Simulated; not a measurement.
## Hf (P6_3/mmc, 2 atoms in the cell): free strain along a against strain, fitted and tested on a withheld row

System: Hf (P6_3/mmc, 2 atoms in the cell), 2 Hf in the cell. From the study “Hf (P6_3/mmc, 2 atoms in the cell): modes against uniaxial strain along c”.

Method: DFT PBEsol, scalar-relativistic, plane waves, PAW; PAW set soft_1. Settings shared by all rows: cutoff 420 eV, 15×15×8 k-mesh. Spin-orbit coupling is left out, which can matter for the heavy elements here. The PAW files were made for PBE; the program adapts parts of them to the functional of the run, but their partial waves stay those of PBE, an approximation that was not tested in this session. Only the zone centre was solved, so an instability at another wavevector cannot show here.

Stress is positive in compression; energies are extrapolated to zero smearing, and E0 is that at rest; the edges not held and the atoms are relaxed in each cell; all runs use 15×15×8 k points and Methfessel-Paxton smearing of 0.2 eV.

Computed values, one withheld:

```tsv
strain (%)	free strain along a (%)
-4	?
-3	0.866
-2	0.570
-1	0.283
0	0.000
1	-0.272
2	-0.538
3	-0.798
4	-1.056
```

**Question.** Fit the rows given and predict the free strain along a at strain = -4 %.

**Law.** A free edge answers a strain in proportion at first, so a cubic holds the ratio and its change. In symbols, y = c0 + c1 x + c2 x² + c3 x³, both in %, with free strain along a in %.

**Fit.** Least squares on 8 rows gives c0 = 0.0014978, c1 = -0.27644, c2 = 0.0035682 and c3 = -1.2879e-4.

```tsv
strain (%)	computed	fit	computed − fit
-3	0.866	0.8664	-0.0004
-2	0.570	0.5697	0.0003
-1	0.283	0.2816	0.0014
0	0.000	0.0015	-0.0015
1	-0.272	-0.2715	-0.0005
2	-0.538	-0.5381	0.0001
3	-0.798	-0.7992	0.0012
4	-1.056	-1.0554	-0.0006
```

At zero strain the ratio is −c1 = 0.276, the Poisson ratio for this pair of directions.

**Prediction.** At strain = -4 % the law predicts 1.1726 %. The computed value is 1.170 %, 0.0026 below the prediction (0.2 % of it). The row lies beyond the fitted rows, so this is an extrapolation. The miss is 2.9 times the rms residual of the fit, 0.0009.

Measured cost of this study's runs, whether or not they are used above (PBEsol, Hf, 2 atoms, k-mesh 15×15×8, cutoff 420 eV), all on 4 threads of Intel Xeon at 2.50GHz (Skylake/Cascade Lake), shared host:

| run | runs | wall time |
| --- | --- | --- |
| cell relaxation | 10 | 31 to 69 s each |
| DFPT phonons | 9 | 70 s to 1.7 min each |

[Logs are printed without paths, hosts, clocks, repeated set-up lines and the standing remarks that a program may print on its own settings, such as how far it seeks lower states.]

[Hosts, paths, dates, database ids (printed as entryN), source tags and the programs' standing remarks are cut or masked in the printed files.]
